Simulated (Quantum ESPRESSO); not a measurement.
# CaSe: pressure against volume, fitted and tested on a withheld row

The database entry behind the starting cell differs from later determinations by our own check (0.1 to 0.3 % short, probably kX units), so it need not match the best structure at ambient conditions.

System: CaSe, 1 Ca and 1 Se in the cell, space group Fm-3m. From the study “CaSe (Fm-3m): a volume series of phonon spectra”.

Method: DFT PBE+D3(BJ), scalar-relativistic, plane waves, GBRV ultrasoft pseudopotentials (Quantum ESPRESSO 7.5). Settings shared by all rows: cutoff 40 Ry, 8×8×8 k-mesh, fixed occupations, SCF threshold 1.00e-12 Ry. The q-mesh is coarse, and the expansion can converge slowly with it.

Each row is one run; the cell is scaled evenly and the fractional positions agree within 0.0002.

The table, with one value held back (times on 4 MPI ranks of Arm Neoverse V2, shared host):

| volume (Å³/atom) | pressure (GPa) | time |
| --- | --- | --- |
| 24.508 | 1.710 | 3.7 s |
| 24.887 | ? | 4 s |
| 25.266 | -0.001 | 3.9 s |
| 25.645 | -0.763 | 3.9 s |
| 26.024 | -1.469 | 4 s |
| 26.529 | -2.330 | 4.7 s |

Q: Fit the rows given and predict the pressure at volume = 24.887 Å³/atom.

**Law.** The bulk modulus is B = −dP/d ln V, and it changes with volume, so the pressure is fitted as a parabola in u = ln(V/25.645). In symbols, P = c0 + c1 u + c2 u², with pressure in GPa.

**Fit.** Least squares on 5 rows gives c0 = -0.7634, c1 = -49.7625 and c2 = 105.131.

| volume (Å³/atom) | u | computed | fit | computed − fit |
| --- | --- | --- | --- | --- |
| 24.508 | -0.045349 | 1.710 | 1.7095 | 0.0005 |
| 25.266 | -0.014889 | -0.001 | 0.0008 | -0.0018 |
| 25.645 | 0 | -0.763 | -0.7634 | 0.0004 |
| 26.024 | 0.014671 | -1.469 | -1.4708 | 0.0018 |
| 26.529 | 0.03389 | -2.330 | -2.3291 | -0.0009 |

At V = 25.645, where u = 0, the slope gives B = −dP/d ln V = 49.8 GPa. The fit crosses zero pressure at u = -0.0149, V = 25.27 Å³/atom.

**Prediction.** At volume = 24.887 Å³/atom, u = -0.030003, so the law predicts 0.8243 GPa. The computed value is 0.822 GPa, 0.0023 below the prediction (0.3 % of it). The row lies between fitted rows, so this is an interpolation. The miss is 1.8 times the rms residual of the fit, 0.0013.

[Hosts, paths, dates, database ids (printed as entryN), source tags and the programs' standing remarks are cut or masked in the printed files.]

[A step with changed settings may run another functional than the one named; its input shows which.]
